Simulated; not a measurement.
# C_Al (−1) in a 54-atom cell of AlN (F-43m), part 2 of 2

One charge state (−1) of a substitutional impurity in AlN (F-43m), run in a cell of 54 host atoms with 1 Al taken out and 1 C put in.

Plane-wave PAW DFT, r2SCAN; relaxation and single points of a defect supercell at fixed charge in a uniform background.

So far: The starting structure; Relaxing the atoms, r2SCAN.

### Step 2. Relaxing the atoms, r2SCAN (continued)

Level of this step: plane-wave PAW DFT, r2SCAN; relaxation of all atoms of a defect supercell at fixed charge in a uniform background; PAW set soft_1.

Step by step:

```
step  energy less that of the first step (eV)  largest force component (eV/Å)
   1                                   0.0000                          1.8882
   2                                  -0.9908                          1.1254
   3                                  -1.3532                          0.2555
   4                                  -1.3801                          0.2076
   5                                  -1.4024                          0.2731
   6                                  -1.5500                          0.4767
   7                                  -1.4490                          2.9185
   8                                  -1.6686                          0.7092
   9                                  -1.7398                          0.4943
  10                                  -1.7855                          0.6343
  11                                  -1.8081                          0.1150
  12                                  -1.8121                          0.0116
  13                                  -1.8121                          0.0115
```

Relaxation step 7 was tried and not accepted.

The atoms that moved most (Å, from the sites as typed, ahead of the random displacement, the mean shift of all atoms taken out):

```
atom      dx      dy      dz  length
 C35   0.319   0.317   0.319   0.551
 N18   0.146  -0.121  -0.122   0.225
 N34  -0.120  -0.119   0.146   0.223
 N30  -0.118   0.145  -0.118   0.221
Al53  -0.073   0.040   0.040   0.092
Al31   0.040   0.040  -0.072   0.092
Al23   0.040  -0.072   0.040   0.092
 N54  -0.011  -0.031  -0.030   0.044
```

The largest force component ends at 0.0115 eV/Å, within the tolerance of 0.02 eV/Å. The energy fell by 1.81 eV, counted from the randomly displaced start.

Neighbours of C35 at the end:

```
atom  distance (Å)
 N36         1.308
 N30         2.350
 N34         2.351
 N18         2.353
Al23         2.723
Al31         2.724
Al53         2.725
 Al5         3.138
Al21         3.138
Al13         3.140
Al51         3.140
Al25         3.140
Al47         3.141
```

Among the atoms that came to bonding distance: N36–C35 1.31 Å (from 1.89).

### Step 3. Single point on the relaxed structure

Defect states can disperse in a cell of this size, so the energy is taken again at a 2×2×2 shifted mesh, on the relaxed structure. This run also reports how far each state near the gap is spread.

The sampling is now a 2×2×2 shifted mesh.

qm1.point/input.yaml reads:

```yaml
crystal:
  checkpoint: "../qm1.relax.run"
  host: checkpoint
total_charge: -1
basis:
  ecutwfc: 500
  xc_grid: 2
hamiltonian:
  xc: r2scan
  pseudopotentials: { kind: paw, paw: { folder: soft_1 } }
kpoints:
  mp_grid: { grid: [2, 2, 2], shift: [0.5, 0.5, 0.5] }
scf:
  occupations: { method: fermi_dirac, width: 0.01 }
  max_iter: 60
output:
  forces: true
  eigenvalues: true
  charged_corrections:
    epsilon: 4.64
    static_epsilon: 8.51
    defect_position: [0.333333, 0.666667, 0.666667]
  eigenstates: { localisation: true }
  populations: true
  band_densities: [{ bands: [v1, v1] }, { bands: [c1, c1] }]
  write_density: true
  write_potential: true
  volumetric_format: npy
checkpoint:
  read: "../qm1.relax.run"
  write: "../qm1.point.run"
  compress: false
  write_wavefunctions: false
  write_every: 100000
```

The run is started by

```sh
$ dft run input.yaml --threads 4 --pin off --max-ram 7536MiB --backend cpu --events-out ev --progress --plain --runs-dir out
```

Numbers of over 12 decimals in the logs are rounded to 6 here.

The log of the run:

```text
[...]
crystal.checkpoint: the structure is that of <dir>, a `relax` run, at its step 13: its result, under r2scan at a charge of -1 e; 54 atoms read, 0 with a starting moment; crystal.structure_sha256 for this input is
[...]
Crystal: 54 atoms, lattice volume = 563.102 Å³
Basis set: ecut = 500 eV, 14331 PW (Γ), exchange–correlation on 144×144×144 points (8 copies of the dense FFT grid, shifted against one another)
Bands: 163, of which v1, the nominal top of the filled ones, is band 109 counted from 1 (108 counted from 0)
Symmetry: 1 space group operations
[...]
k-points: 4 of 8 (time reversal used)
[...]
SCF iter   7: F=-24759.677327 eV  HF=-24759.677327 eV  |F-HF|=7.58e-9  |Δ(HF+E_count)|=   1.14e-7  Δρ=3.52e-6  dr2=4.83e-8  dr2_τ=5.06e-9  ethr=4.59e-11  ⟨swp⟩=14.0  Hψ=4380  notcnv=0
SCF 1 converged in 7 iterations: F = -24759.677327 eV  dr2 = 4.83e-8
[...]
SCF converged after 7 iterations
Free energy (F): -24759.677327 eV
[...]
Internal energy: -24759.677327 eV  (E = F + TS)
E sigma→0 (E₀):  -24759.677327 eV
Fermi energy:    9.995863 eV
[...]
--- Forces (eV/Å), atoms counted from 1 ---
  atom   1  Al     0.04896060     0.04112946     0.04548790
  atom   2  N     -0.05574810    -0.03519483    -0.03458528
  [... 10 atoms left out ...]
  atom  13  Al     0.02518564     0.06230976     0.02462808
  [... 3 atoms left out ...]
  atom  17  Al     0.02063010     0.07550715     0.07666707
  atom  18  N     -0.15033354    -0.07327470    -0.07467145
  [... 6 atoms left out ...]
  atom  25  Al     0.06805067     0.02699330     0.02081907
  [... 3 atoms left out ...]
  atom  29  Al     0.07327050     0.01855980     0.07112788
  atom  30  N     -0.07504362    -0.15008772    -0.07572487
  [... 2 atoms left out ...]
  atom  33  Al     0.07452025     0.07253503     0.01758579
  atom  34  N     -0.07362133    -0.07550996    -0.14897480
  atom  35  C      0.06350969     0.06585451     0.06107868
  atom  36  N      0.13678189     0.13280644     0.13507288
  [... 18 atoms left out ...]
  max |Σ_I F_I| component: 2.43e-2 eV/Å
--- Charged-cell corrections in eV (Makov–Payne, q = -1.000 e, ε = 4.640 of the electrons, 8.510 with the ions) ---
[...]
E_corr1          = +0.542727  (monopole, q²α_M/2εL)
  F Makov-Payne    = n/a  (the rows are of the electrons' constant alone; dft place-levels tells what screens the charge)
[...]
--- Band table (eV) ---
[...]
[... further k-points left out ...]
--- Löwdin populations: 54 sites ---
  site symbol       q [e]
     0     Al      1.8955
     1      N      6.0525
  [... 10 atoms left out ...]
    12     Al      1.8978
  [... 3 atoms left out ...]
    16     Al      1.8975
    17      N      6.0133
  [... 6 atoms left out ...]
    24     Al      1.8979
  [... 3 atoms left out ...]
    28     Al      1.8974
    29      N      6.0121
  [... 2 atoms left out ...]
    32     Al      1.8975
    33      N      6.0127
    34      C      3.9190
    35      N      5.6177
  [... 18 atoms left out ...]
  spilling = 0.008279 (of n_electrons = 218.000000)
--- Band densities, each state counted as filled ---
  window                                       electrons  max residual (eV)  cut levels
  bands: [v1, v1]                               2.000000             3.4e-9           0
  bands: [c1, c1]                               2.000000             3.2e-4           0
```

It took 44 s on 4 threads of Arm Neoverse V1, shared host; peak memory 2.5 GiB.

Under r2SCAN at a 2×2×2 shifted mesh the largest force component on this structure is 0.15 eV/Å, so it isn't at rest in these settings.

From eigenstates.tsv, first k-point; energies on the run's zero. The participation number counts the atoms that a state is spread over, of 54; bands count from 0.

```
spin  band  energy (eV)  occupation  participation  largest share on  share
both   103        6.389        2.00           14.2               N30   0.13
both   104        6.400        2.00           18.6               N46   0.12
both   105        6.401        2.00           18.0                N8   0.11
both   106        7.633        2.00            5.6               N30   0.34
both   107        7.639        2.00            5.6               N18   0.35
both   108        9.060        2.00            5.9               C35   0.30
both   109       10.963        0.00            6.8               C35   0.35
both   110       10.966        0.00            6.8               C35   0.35
both   111       11.645        0.00           47.1              Al19   0.03
both   112       11.939        0.00           50.4               N38   0.03
both   113       11.971        0.00           41.4               C35   0.07
```

Under r2SCAN at the first k-point of a 2×2×2 shifted mesh, the highest filled state is spread over 6 of 54 atoms, and the lowest empty one, 1.90 eV above it, is spread over 7 of 54 atoms.

Löwdin populations of the atoms near the centre, and their excess over far atoms of the same element, which can also hold differences between inequivalent host sites (the log counts sites from 0):

```
atom  distance from the centre (Å)  electrons  excess
 C35                          0.55      3.919       -
 N36                          1.86      5.618  -0.440
 N30                          2.11      6.012  -0.045
 N18                          2.12      6.013  -0.044
 N34                          2.12      6.013  -0.045
Al29                          3.05      1.897   0.000
Al17                          3.06      1.897   0.000
Al33                          3.06      1.897   0.000
```

Smooth density of the highest filled band in the ac plane at fractional y = 0.667, through the centre, with atoms of Al and C within 0.45 Å of it.

Values in Å⁻³, 13 rows by 16 columns, each cell a mean:
```
0.00 0.00 0.00 0.00 0.00 0.00 0.00 0.00 0.00 0.00 0.00 0.00 0.00 0.00 0.00 0.00
0.00 0.01 0.01 0.00 0.00 0.00 0.00 0.00 0.00 0.00 0.00 0.00 0.00 0.00 0.01 0.01
0.01 0.03 0.04 0.01 0.05 0.02 0.02 0.01 0.00 0.00 0.00 0.00 0.00 0.00 0.00 0.01
0.00 0.01 0.04 0.01 0.17 0.39 0.08 0.02 0.00 0.00 0.00 0.00 0.00 0.00 0.00 0.00
0.00 0.00 0.01 0.00 0.04 0.34 0.33 0.05 0.00 0.00 0.00 0.00 0.00 0.00 0.00 0.00
0.00 0.00 0.00 0.00 0.00 0.01 0.04 0.02 0.00 0.00 0.00 0.00 0.00 0.00 0.00 0.00
0.00 0.00 0.00 0.00 0.01 0.01 0.03 0.03 0.01 0.00 0.00 0.00 0.00 0.00 0.00 0.00
0.00 0.00 0.00 0.00 0.00 0.01 0.02 0.03 0.01 0.00 0.00 0.00 0.00 0.00 0.00 0.00
0.00 0.00 0.00 0.00 0.00 0.00 0.00 0.01 0.01 0.00 0.00 0.00 0.00 0.00 0.00 0.00
0.00 0.00 0.00 0.00 0.00 0.00 0.00 0.01 0.01 0.01 0.00 0.00 0.00 0.00 0.00 0.00
0.00 0.00 0.00 0.00 0.00 0.00 0.00 0.00 0.00 0.00 0.00 0.00 0.00 0.00 0.00 0.00
0.00 0.00 0.00 0.00 0.00 0.00 0.00 0.00 0.00 0.00 0.00 0.00 0.00 0.00 0.00 0.00
0.00 0.00 0.00 0.00 0.00 0.00 0.00 0.00 0.00 0.00 0.00 0.00 0.00 0.00 0.00 0.00
```
Columns run along a (9.3 Å), rows up along c (9.3 Å). Atoms in or near the plane, at fractional coordinates: Al at (0.00, 0.00), Al at (0.00, 0.33), Al at (0.00, 0.67), Al at (0.33, 0.01), Al at (0.33, 0.34), C at (0.36, 0.69), Al at (0.67, 0.00), Al at (0.66, 0.33), Al at (0.68, 0.66).

Smooth density of the lowest empty band in the ac plane at fractional y = 0.667, through the centre, with atoms of Al and C within 0.45 Å of it.

Ten steps, logarithmic in the rise over the least value, from '_' (0.00 Å⁻³) to '@' (0.25 Å⁻³), each cell a mean:
```
____..::::::::..__..------::::::..______..........__
____..::::--::::__::==++====--::::____....::::::::::
..__..::::------::..==++++++==--::..____..::::::::::
::....::::--==++==::--++**++++==--..____....::::::::
::..::--::--++**##++::++****++++--::..........::::::
....::--::..==##%%%%**--==++++++==::............::::
____..::::__::++%%@@@@**--::------..____....________
____......____::==%%@@%%**--......______........____
______....______..==##%%**==::..________..........__
______....________::==****++--::....____............
________....________..--====----::..____............
..______..............::::::----::....____..........
..__________........::--::::::::::..__________......
________________....::::::::........____________....
______________________......______________....______
______......__________..::::....________..........__
____............____..::::::::::..____....::::::::..
..____............____::::----::::..____..::::::::::
..____..............__..::::::::::..____..::::::::::
....____..................::::::....______....::::::
....______........................__________....::::
..____________....................____________......
______________________....__________________________
______........______..........______________________
```
Columns run along a (9.3 Å), rows up along c (9.3 Å). Atoms in or near the plane, at fractional coordinates: Al at (0.00, 0.00), Al at (0.00, 0.33), Al at (0.00, 0.67), Al at (0.33, 0.01), Al at (0.33, 0.34), C at (0.36, 0.69), Al at (0.67, 0.00), Al at (0.66, 0.33), Al at (0.68, 0.66).

Electrostatic potential energy in the ac plane at fractional y = 0.667, through the centre, with atoms of Al and C within 0.45 Å of it. With pseudopotentials it is smooth inside the atoms' cores, unlike the true potential.

Ten even steps from '_' (-9 eV) to '@' (16 eV), each cell a mean:
```
@@++..==****--..==**....++##**::::####..::**##++..++
::::__--**##**--..____..++**##++::....__::++####++..
==::--++######**++----==++**####**==----==**######**
**++**##%%%%####**++==++********##****++**##########
**++==**%%%%##**====::__--****++++**++::::++**++==++
::====**%%@@%%==________..====....::==--__--++--__..
==::==##%%@@%%==______..--++--__::--..--==++++::..++
@@==::**%%@@@@##::______==**==__==@@**..==****--..%%
%%**..==##%%@@@@##--__..++****::..##%%--..++**++::--
....__--**%%%%@@@@%%******####++::..::....++****++::
==----++**##%%%%@@@@@@%%%%%%####**==::::--++**##****
**++++**########%%%%%%%%%%%%######**++==++********##
**++::--****++==++##########**++++****::..++**++==++
::==::..==++::__..--++====**==....::==--__::++--__..
--::====++++..--++--::====++--..====..--====++::..++
@@==::++****::--@@@@::--****==..##@@++..++****--::%%
%%++..==****==..++%%==..++##**::--%%##..::**##++..--
....__--**##**==........++####**::..::__::**##**==..
==::--++**####**++----==**######**==--::==**####**++
**++++**************++++**####**####**++++######**##
**++..::**++==--++**--..==****==++**++::..++**++++++
--==::__====____..::--__..++==..__::==--__::++--....
::::====++==..==**::::====++--__====..--====++::::==
@@--::****++..==@@%%..--****==..##@@**..==****--::@@
```
Columns run along a (9.3 Å; values clipped at the 3rd and 97th percentile), rows up along c (9.3 Å). Atoms in or near the plane, at fractional coordinates: Al at (0.00, 0.00), Al at (0.00, 0.33), Al at (0.00, 0.67), Al at (0.33, 0.01), Al at (0.33, 0.34), C at (0.36, 0.69), Al at (0.67, 0.00), Al at (0.66, 0.33), Al at (0.68, 0.66).

From the caveats of place-levels on the r2SCAN run of this state at a 2×2×2 shifted mesh, each cut to its opening words:

- charge −1: its alignment with the host at atomic sites is doubtful: the mean over the far sites moves by +0.2335 eV from their farther parts to their nearer, more than [...]
- charge −1: its sublattices stand up to 0.0030 Å off the host's, which by the two runs' forces adds about -0.01 eV to its energy against the host's, and moves the band [...]

### Step 4. Summary of results

```json
{
  "charge": "−1",
  "total moment": "none, the run has no spin polarisation",
  "energy gained in the first finished relaxation of this state as set up": "1.81 eV, from the randomly displaced start",
  "largest displacement from the ideal sites": "0.55 Å",
  "neighbours of C35": "N 1.31, N 2.35, N 2.35, N 2.35, Al 2.72, Al 2.72, Al 2.72 Å",
  "move of C35 off its site": "0.55 Å",
  "highest filled state at the first k-point": "spread over 6 of 54 atoms",
  "lowest empty state at the first k-point": "1.90 eV above it, spread over 7 of 54 atoms"
}
```

At charge −1 the cell relaxes by 1.81 eV from its start (a figure that depends in part on that start) in its first finished relaxation; after the last one (r2SCAN) atoms stand up to 0.55 Å from the ideal sites; at the first k-point the highest filled state is spread over 6 of 54 atoms and the lowest empty one lies 1.90 eV above it. place-levels (r2SCAN) holds charge −1 at 0 μB, and puts (0/−1) at 4.90 eV above the valence top, with a gap of 3.92 eV. The energy fell by 1.812 eV from the randomly displaced start; against the sites as typed, C35 ends farthest off, by 0.55 Å, once the mean shift is taken out. Against a neutral run at the same places, place-levels reads the difference in charge as narrow (0.97 Å where it is widest against the cell, wide from 1.31 Å); the carrier so read can be that of either run. What this leaves open: r2SCAN makes the gap too small and tends to spread out bound carriers; force components of up to 0.15 eV/Å remain in a run at the final settings.

[Logs are printed without paths, hosts, clocks, repeated set-up lines and the standing remarks that a program may print on its own settings, such as how far it seeks lower states.]

[Hosts, paths, dates, database ids (printed as entryN), source tags and the programs' standing remarks are cut or masked in the printed files.]

[A defect's name tells the site on which it was built; relaxed atoms can leave that site.]

[For some hosts the program warned that the k-mesh of the response run may be too coarse for force constants and the static dielectric constant; such warnings are not shown here.]
